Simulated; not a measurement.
## Moving the knobs of a GW run on CsSnBr3 (Pm-3m)

A base run on CsSnBr3 (Pm-3m), then changed inputs.

Main program and level: unnamed code; G0W0 on PBE, plane waves, PAW.

## (1) The starting structure

It takes space group Pm-3m (No. 221, cubic). The conventional cell has a = 5.796 Å, b = 5.796 Å, c = 5.796 Å, α = 90.00°, β = 90.00°, γ = 90.00°. Cs has 12 Br at 4.10 Å nearest. Nearest to Sn lie 6 Br at 2.90 Å. Nearest to Br lie 2 Sn at 2.90 Å and 4 Cs at 4.10 Å. Farther neighbours and most contacts between anions are not listed.

As a file:

```cif
data_structure
_symmetry_space_group_name_H-M 'Pm-3m'
_symmetry_Int_Tables_number 221
_cell_length_a 5.7956
_cell_length_b 5.7956
_cell_length_c 5.7956
_cell_angle_alpha 90.000
_cell_angle_beta 90.000
_cell_angle_gamma 90.000
_cell_volume 194.67
loop_
_atom_site_label
_atom_site_type_symbol
_atom_site_symmetry_multiplicity
_atom_site_Wyckoff_symbol
_atom_site_fract_x
_atom_site_fract_y
_atom_site_fract_z
_atom_site_occupancy
Cs1 Cs 1 a 0.00000 0.00000 0.00000 1
Sn1 Sn 1 b 0.50000 0.50000 0.50000 1
Br1 Br 3 c 0.50000 0.00000 0.50000 1
```

Geometry: measured lattice cell, ions relaxed with PBE; the structure entry is the Materials Project's. The runs that relaxed it are not among those shown. Spin-orbit coupling is left out unless a step names it. The default PAW set here is soft_2. Its files were made with PBE.

## (2) The base run: 2×2×2 mesh, 455 empty bands, screening to 102 eV

Now the one-shot GW correction: screening in the RPA, then the self-energy of the levels asked for.

Input file input.yaml:

```yaml
crystal:
  lattice:
    - [5.7956, 0.0, 0.0]
    - [0.0, 5.7956, 0.0]
    - [0.0, 0.0, 5.7956]
  atoms:
    - { symbol: Cs, position: [0.0, 0.0, 0.0] }
    - { symbol: Sn, position: [0.5, 0.5, 0.5] }
    - { symbol: Br, position: [0.5, 0.0, 0.5] }
    - { symbol: Br, position: [0.5, 0.5, 0.0] }
    - { symbol: Br, position: [0.0, 0.5, 0.5] }
kpoints:
  mp_grid: { grid: [2, 2, 2] }
hamiltonian:
  xc: pbe
scf:
  occupations: { method: fixed }
gw:
  n_empty_bands: 455
  ecut_chi: 102
  qp_bands: [v2, c2]
  qp_kpoints: band_edges
  screening: { model: contour_deformation }
```

Started as:

```sh
$ dft run input.yaml --threads 3 --pin off --max-ram 92160MiB --backend cuda --events-out ev --progress --plain --runs-dir out --devices 1 --max-vram 13GiB  # rebuilt from the run's record
```

Numbers of over 12 decimals in the logs are rounded to 6 here.

What it wrote:

```text
GPUs: using 1 of 1 available (devices: 1).
Engine: dft, x86_64-unknown-linux-gnu
Pseudopotentials: kind: paw
Pseudopotential: Cs, paw, valence charge 9, recommended cutoff 420 eV (normal), Cs.paw
Pseudopotential: Sn, paw, valence charge 14, recommended cutoff 420 eV (normal), Sn.paw
Pseudopotential: Br, paw, valence charge 7, recommended cutoff 420 eV (normal), Br.paw
Functional definition: PBE
  parameter kappa = 0.804
  parameter beta = 0.066725
  exchange = pbe_x(kappa = kappa, mu = beta*pi^2/3)
  correlation = pbe_c(beta = beta)
concurrent solve slots: 2 of 3 are kept, ahead of what memory takes: no pass of the eigensolver takes more rounds on 2
device memory: the entry about to start is reckoned to put 1.3 GiB on a device that reports 50.1 GiB free (of which the cap on the GPU budget leaves the run 13.0 GiB)
GPU FFT provider: cuFFT
GPU libraries: cuBLAS 13.8.2, cuFFT 12.4.0, cuSOLVER 12.3.4
Crystal: 5 atoms, lattice volume = 194.668 Å³
Basis set: ecut = 420 eV, 3791 PW (Γ)
Bands: 27, of which v1, the nominal top of the filled ones, is band 22 counted from 1 (21 counted from 0)
Symmetry: 48 space group operations
Space group: Pm-3m (ITA 221), of the structure as read, at distance tolerance 5.8e-5 Å
k-points: 4 of 8
Non-local potential: Cs, projectors of the file, l = 0: 3, l = 1: 2, l = 2: 2, l = 3: 2
Non-local potential: Sn, projectors of the file, l = 0: 2, l = 1: 2, l = 2: 2, l = 3: 2
Non-local potential: Br, projectors of the file, l = 0: 2, l = 1: 2, l = 2: 2
PAW form: soft (Blöchl's): semilocal exchange-correlation on the pseudo side does not see the compensation charge
PAW one-centre angular grid: Cs, 194 points (default); XC on 64 Gauss nodes
PAW one-centre angular grid: Sn, 590 points (default); XC on 64 Gauss nodes
PAW one-centre angular grid: Br, 110 points (default); XC on 64 Gauss nodes
Initial density: superposition of atomic densities (neutral atoms: chi_scale 0, normalization atom), corrected by the library's trained network
Initial wavefunctions: pseudopotential atomic-orbital guess
GPU buffer pool allocated for 64000 grid points (all kernels)
GPU transforms: local potential and band sums: pruned to the plane-wave sphere, on 40×40×40
Functional: x = pbe(κ = 0.804, μ = 0.219515), c = pbe(β = 0.066725)
SCF iter   1: F=—  HF=-20049.863145 eV  |F-HF|=—  |Δ(HF+E_count)|=         —  Δρ=5.71e-3  dr2=8.92e-2  ethr=1.77e-3  ⟨swp⟩=5.8  Hψ=455  notcnv=0  defer=10
preconditioner: auto → Resta (q_TF=auto, 2.129 Å⁻¹)  ε∞=3.7  [insulator: Δε(μ)=0.397 eV  Ē_g=8.234 eV  n_scr=26 (ndim 8)  ℏωp=13.6 eV  f_vac=0.042  ε∞_Penn≈3.7]
SCF iter   2: F=—  HF=-20049.842819 eV  |F-HF|=—  |Δ(HF+E_count)|=   2.03e-2  Δρ=2.82e-3  dr2=2.12e-2  ethr=2.03e-4  ⟨swp⟩=2.0  Hψ=159  notcnv=0  defer=10
[...]
NSCF: frozen V_eff on 4 k-points
G₀W₀ screening: q 1/4
[... further progress lines ...]
SCF converged after 7 iterations
Free energy (F): -20049.837603 eV
Harris-Foulkes:  -20049.837603 eV  (|F-HF|=2.96e-8)
Internal energy: -20049.837603 eV  (E = F + TS)
E sigma→0 (E₀):  -20049.837603 eV
Fermi energy:    4.881106 eV
--- Per-component energies (eV) ---
  E_band       = -279.806151
  E_kinetic    = 730.079615
  E_local      = -2510.606337  (includes V_loc(G=0)·N_el)
  E_nonlocal   = 207.919071
  E_hartree    = 1114.528089
  E_xc         = -1353.476651
  E_vxc        = -536.232282  (∫ρ·V_xc dr)
  E_paw        = -15936.359741  (= ΣΔE_a)
  E_vpaw       = -400.022278  (= ΣTr[D̂ρ^β])
  E_aug_tail   = -0.000002  (compensation charges beyond the density's cutoff)
  E_ewald      = -2301.921647
  E_smearing   = -0.000000  (= −TS)
  E_closure    = -0.000000  (closes the sum)
  Σ components = -20049.837603   (vs F -20049.837603, Δ=0.00e0)
--- Band table (eV) ---
  k-point 0: bands = [... 18 lower, 1.7675, 1.9124, 1.9124, 1.9124, 7.0254, 8.0248, 8.0248, 8.6572, ... 1 higher]
  k-point 1: bands = [... 18 lower, 1.6229, 1.7838, 1.7838, 2.8263, 6.2247, 8.4903, 9.1115, 9.1119, ... 1 higher]
  k-point 2: bands = [... 18 lower, 1.4952, 1.4952, 2.2792, 3.8738, 5.7541, 5.7541, 8.7554, 9.1760, ... 1 higher]
  k-point 3: bands = [... 18 lower, 2.2925, 2.2925, 2.2925, 4.8811, 5.2056, 5.2056, 5.2056, 8.4997, ... 1 higher]
--- G₀W₀: contour deformation, 8 samples at zero and on the imaginary axis and 1 off it, 8 q-points, 455 empty bands' worth ---
  eigenvalues of the whole cell's RPA ε∞ on this k-mesh (on a slab, of 1 + 4πα/V) = 381.5481, 381.5481, 381.5481; static W/v taken at q = 0 is 0.002621
  bands read: the sum over 477 bands ends inside a degenerate multiplet in 2 slots, whose members it reads at an even weight; the widest, k=0: bands 477 to 479 (counted from 1) at 1/3 each
  gw.qp_kpoints: band_edges: 4 of 4 stored k-points solved, in 1 pass; an edge of the gap read off the rows below is read off those points alone
    ik  band        ε_KS         Σx   Σc(E_QP)       V_xc       Z   E_QP_lin       E_QP  E_QP is
     0    21      1.9124   -19.3392     3.0691   -15.4905  0.7170     1.1005     1.1328  root
     0    22      1.9124   -19.3392     3.0691   -15.4905  0.7170     1.1005     1.1328  root
     0    23      7.0254    -3.7686    -3.7255    -7.4034  0.7873     6.9349     6.9346  root
     0    24      8.0248    -3.4420    -3.7058    -7.1571  0.7864     8.0342     8.0342  root
     1    21      1.7838   -19.0169     3.1204   -15.0877  0.7139     0.9399     0.9751  root
     1    22      2.8263   -19.2334     2.1435   -16.5144  0.7278     2.2367     2.2508  root
     1    23      6.2247    -8.6428    -4.0896   -12.9756  0.7435     6.4698     6.4678  root
     1    24      8.4903    -4.7924    -3.8278    -8.6941  0.7781     8.5644     8.5641  root
[...]
3    21      2.2925   -19.6624     3.0415   -15.8267  0.7203     1.4665     1.4983  root
     3    22      4.8811   -19.0605     1.2533   -17.3847  0.7412     4.4535     4.4587  root
     3    23      5.2056    -7.5740    -3.8899   -11.6230  0.7553     5.3654     5.3647  root
     3    24      5.2056    -7.5740    -3.8899   -11.6230  0.7553     5.3654     5.3647  root
```

Elapsed: 12 s, on 1 × NVIDIA H100 80GB HBM3 (shared by 6 runs) with 3 threads of AMD EPYC 7R13 (Zen 3), shared host; peak memory 1.4 GiB.

The column dr2 measures how far the density is from self-consistency, as an energy; F and HF (Harris–Foulkes) agree once it is small.

This step gave:

* bands summed: 477
* RPA ε∞ on this mesh (eigenvalues): 381.5, 381.5, 381.5
* plane waves in the screening matrix: 461
* q-points in the mesh: 8
* G0W0 gap on the mesh: 0.9060 eV
* k of the valence top: -0.5, -0.5, -0.5
* k of the conduction bottom: -0.5, -0.5, -0.5
* starting gap on the mesh: 0.3245 eV
* Z at the valence top: 0.7412
* Z at the conduction bottom: 0.7553
* least direct G0W0 gap on the computed points: 0.9060 eV

The gap on the mesh goes from 0.32 eV to 0.91 eV, a correction of +0.58 eV. Between the two edge states, bare exchange in place of the xc potential would open the gap by 5.72 eV, and correlation takes back 5.14 eV.

## (3) Variant: guard bands

input.yaml: that of step 2 with these lines changed.

```diff
@@ -18,4 +18,4 @@
 gw:
-  n_empty_bands: 455
-  ecut_chi: 102
+  n_empty_bands: 316
+  ecut_chi: 80
   qp_bands: [v2, c2]
@@ -23 +23,2 @@
   screening: { model: contour_deformation }
+  n_guard_bands: 0
```

What it wrote:

```text
GPUs: using 1 of 1 available (devices: 1).
[...]
GPU FFT provider: cuFFT
GPU libraries: cuBLAS 13.8.2, cuFFT 12.4.0, cuSOLVER 12.3.4
Crystal: 5 atoms, lattice volume = 194.668 Å³
Basis set: ecut = 420 eV, 3791 PW (Γ)
Bands: 27, of which v1, the nominal top of the filled ones, is band 22 counted from 1 (21 counted from 0)
[... 1 set-up line as in the run before ...]
[...]
k-points: 4 of 8
[...]
GPU buffer pool allocated for 64000 grid points (all kernels)
[...]
SCF iter   1: F=—  HF=-20049.863145 eV  |F-HF|=—  |Δ(HF+E_count)|=         —  Δρ=5.71e-3  dr2=8.92e-2  ethr=1.77e-3  ⟨swp⟩=5.8  Hψ=455  notcnv=0  defer=10
[...]
SCF iter   7: F=-20049.837603 eV  HF=-20049.837603 eV  |F-HF|=2.96e-8  |Δ(HF+E_count)|=   3.47e-7  Δρ=2.56e-6  dr2=1.59e-8  ethr=2.27e-10  ⟨swp⟩=11.2  Hψ=533  notcnv=0
SCF 1 converged in 7 iterations: F = -20049.837603 eV  dr2 = 1.59e-8
[...]
NSCF: frozen V_eff on 4 k-points
[...]
G₀W₀ screening: q 1/4
[... further progress lines ...]
SCF converged after 7 iterations
Free energy (F): -20049.837603 eV
[...]
Internal energy: -20049.837603 eV  (E = F + TS)
E sigma→0 (E₀):  -20049.837603 eV
Fermi energy:    4.881106 eV
[...]
--- Band table (eV) ---
  k-point 0: bands = [... 18 lower, 1.7675, 1.9124, 1.9124, 1.9124, 7.0254, 8.0248, 8.0248, 8.6572, ... 1 higher]
  k-point 1: bands = [... 18 lower, 1.6229, 1.7838, 1.7838, 2.8263, 6.2247, 8.4903, 9.1115, 9.1119, ... 1 higher]
  k-point 2: bands = [... 18 lower, 1.4952, 1.4952, 2.2792, 3.8738, 5.7541, 5.7541, 8.7554, 9.1760, ... 1 higher]
  k-point 3: bands = [... 18 lower, 2.2925, 2.2925, 2.2925, 4.8811, 5.2056, 5.2056, 5.2056, 8.4997, ... 1 higher]
[...]
0    21      1.9124   -19.3392     3.1718   -15.4905  0.7181     1.2131     1.2356  root
     0    22      1.9124   -19.3392     3.1718   -15.4905  0.7181     1.2131     1.2356  root
     0    23      7.0254    -3.7686    -3.7010    -7.4034  0.7876     6.9592     6.9591  root
     0    24      8.0248    -3.4420    -3.6732    -7.1571  0.7867     8.0668     8.0667  root
     1    21      1.7838   -19.0169     3.2186   -15.0877  0.7154     1.0479     1.0732  root
     1    22      2.8263   -19.2334     2.2641   -16.5144  0.7294     2.3632     2.3715  root
     1    23      6.2247    -8.6428    -3.9968   -12.9756  0.7443     6.5646     6.5606  root
     1    24      8.4903    -4.7924    -3.7838    -8.6941  0.7787     8.6086     8.6082  root
[...]
3    21      2.2925   -19.6624     3.1492   -15.8267  0.7219     1.5838     1.6060  root
     3    22      4.8811   -19.0605     1.3979   -17.3847  0.7432     4.6012     4.6032  root
     3    23      5.2056    -7.5740    -3.8147   -11.6230  0.7559     5.4417     5.4400  root
     3    24      5.2056    -7.5740    -3.8147   -11.6230  0.7559     5.4417     5.4400  root
```

Wall time 9 s (1 × NVIDIA H100 80GB HBM3 (shared by 6 runs) with 3 threads); peak memory 1.3 GiB; 13 s of CPU time.

The G0W0 gap on the mesh is 0.837 eV.

Against the base:

| setting | base | variant |
| --- | --- | --- |
| empty bands | 455 | 316 |
| screening cutoff (eV) | 102 | 80 |
| n guard bands | - | 0 |

| quantity | variant | base |
| --- | --- | --- |
| starting gap on the mesh | 0.325 | 0.325 |
| G0W0 gap on the mesh | 0.837 | 0.906 |
| least direct G0W0 gap on the computed points | 0.837 | 0.906 |
| Z at the valence top | 0.743 | 0.741 |
| Z at the conduction bottom | 0.756 | 0.755 |

## (4) Variant: larger pair-density box

input.yaml: that of step 3 with these lines changed.

```diff
@@ -18,4 +18,4 @@
 gw:
-  n_empty_bands: 316
-  ecut_chi: 80
+  n_empty_bands: 442
+  ecut_chi: 100
   qp_bands: [v2, c2]
@@ -23,2 +23,2 @@
   screening: { model: contour_deformation }
-  n_guard_bands: 0
+  ecutfock_ratio: 2
```

What it wrote:

```text
GPUs: using 1 of 1 available (devices: 1).
[...]
GPU FFT provider: cuFFT
GPU libraries: cuBLAS 13.8.2, cuFFT 12.4.0, cuSOLVER 12.3.4
Crystal: 5 atoms, lattice volume = 194.668 Å³
Basis set: ecut = 420 eV, 3791 PW (Γ)
Bands: 27, of which v1, the nominal top of the filled ones, is band 22 counted from 1 (21 counted from 0)
[... 1 set-up line as in the run before ...]
[...]
k-points: 4 of 8
[...]
GPU buffer pool allocated for 64000 grid points (all kernels)
[...]
SCF iter   1: F=—  HF=-20049.863145 eV  |F-HF|=—  |Δ(HF+E_count)|=         —  Δρ=5.71e-3  dr2=8.92e-2  ethr=1.77e-3  ⟨swp⟩=5.8  Hψ=455  notcnv=0  defer=10
[...]
SCF iter   7: F=-20049.837603 eV  HF=-20049.837603 eV  |F-HF|=2.96e-8  |Δ(HF+E_count)|=   3.47e-7  Δρ=2.56e-6  dr2=1.59e-8  ethr=2.27e-10  ⟨swp⟩=11.2  Hψ=533  notcnv=0
SCF 1 converged in 7 iterations: F = -20049.837603 eV  dr2 = 1.59e-8
[...]
G₀W₀ screening: q 1/4
[... further progress lines ...]
SCF converged after 7 iterations
Free energy (F): -20049.837603 eV
[...]
Internal energy: -20049.837603 eV  (E = F + TS)
E sigma→0 (E₀):  -20049.837603 eV
Fermi energy:    4.881106 eV
[...]
--- Band table (eV) ---
  k-point 0: bands = [... 18 lower, 1.7675, 1.9124, 1.9124, 1.9124, 7.0254, 8.0248, 8.0248, 8.6572, ... 1 higher]
  k-point 1: bands = [... 18 lower, 1.6229, 1.7838, 1.7838, 2.8263, 6.2247, 8.4903, 9.1115, 9.1119, ... 1 higher]
  k-point 2: bands = [... 18 lower, 1.4952, 1.4952, 2.2792, 3.8738, 5.7541, 5.7541, 8.7554, 9.1760, ... 1 higher]
  k-point 3: bands = [... 18 lower, 2.2925, 2.2925, 2.2925, 4.8811, 5.2056, 5.2056, 5.2056, 8.4997, ... 1 higher]
[...]
0    21      1.9124   -19.3392     3.0783   -15.4905  0.7171     1.1108     1.1421  root
     0    22      1.9124   -19.3392     3.0783   -15.4905  0.7171     1.1108     1.1421  root
     0    23      7.0254    -3.7686    -3.7242    -7.4034  0.7874     6.9362     6.9359  root
     0    24      8.0248    -3.4420    -3.7036    -7.1571  0.7864     8.0363     8.0363  root
     1    21      1.7838   -19.0169     3.1292   -15.0877  0.7140     0.9497     0.9839  root
     1    22      2.8263   -19.2334     2.1539   -16.5144  0.7280     2.2477     2.2612  root
     1    23      6.2247    -8.6428    -4.0830   -12.9756  0.7436     6.4766     6.4745  root
     1    24      8.4903    -4.7924    -3.8244    -8.6941  0.7782     8.5678     8.5676  root
[...]
3    21      2.2925   -19.6624     3.0513   -15.8267  0.7204     1.4772     1.5081  root
     3    22      4.8811   -19.0605     1.2655   -17.3847  0.7413     4.4659     4.4708  root
     3    23      5.2056    -7.5740    -3.8849   -11.6230  0.7553     5.3705     5.3697  root
     3    24      5.2056    -7.5740    -3.8849   -11.6230  0.7553     5.3705     5.3697  root
```

Run time: 12 s. Hardware: 1 × NVIDIA H100 80GB HBM3 (shared by 6 runs) with 3 threads; peak memory 1.4 GiB; 19 s of CPU time.

The G0W0 gap on the mesh is 0.899 eV.

Against the base:

| setting | base | variant |
| --- | --- | --- |
| empty bands | 455 | 442 |
| screening cutoff (eV) | 102 | 100 |
| ecutfock ratio | - | 2 |

| quantity | variant | base |
| --- | --- | --- |
| starting gap on the mesh | 0.325 | 0.325 |
| G0W0 gap on the mesh | 0.899 | 0.906 |
| least direct G0W0 gap on the computed points | 0.899 | 0.906 |
| Z at the valence top | 0.741 | 0.741 |
| Z at the conduction bottom | 0.755 | 0.755 |

## (5) What came out

| Item | Value |
| --- | --- |
| base | 0.91 eV, 12 s |
| guard bands | 0.84 eV, 9 s |
| larger pair-density box | 0.90 eV, 12 s |

In words: Guard bands: the gap moves by −0.07 eV. The variant differs from the base in empty bands, screening cutoff and n guard bands together, so the change can't be laid to one of them. Larger pair-density box: the gap moves by −0.01 eV. The variant differs from the base in empty bands, screening cutoff and ecutfock ratio together, so the change can't be laid to one of them. All runs here use a coarse mesh and modest cutoffs; they test settings and are not final values. The 2×2×2 mesh is coarse for this cell (its supercell is 12 Å along the shortest edge). The RPA ε∞ on it, from the PBE start, is 381.55; such meshes misread the long-range screening, most where the gap is narrow. This is the ideal cubic cell; many perovskites, halides above all, are cubic only on average, and local tilts or off-centring can widen the gap. On this mesh the RPA ε∞ passes 90, more than nearly any semiconductor shows; a coarse mesh does this where one point with a narrow direct gap carries much weight. The screening is then too strong, and the G0W0 gap should not be taken as the material's. The many-body steps are scalar-relativistic: spin-orbit coupling is not in them.

[Paths, hosts, dates, memory and timing lines, banners, echoed tables and standing remarks are left out of the program output.]

[Logs are printed without paths, hosts, clocks, repeated set-up lines and the standing remarks that a program may print on its own settings, such as how far it seeks lower states.]

[Runs of the session that timed out or met a known fault of the program may be left out.]

[Cells called generated may have been cut or substituted from an entry of the Crystallography Open Database or the Materials Project.]

[Hosts, paths, dates, database ids (printed as entryN), source tags and the programs' standing remarks are cut or masked in the printed files.]
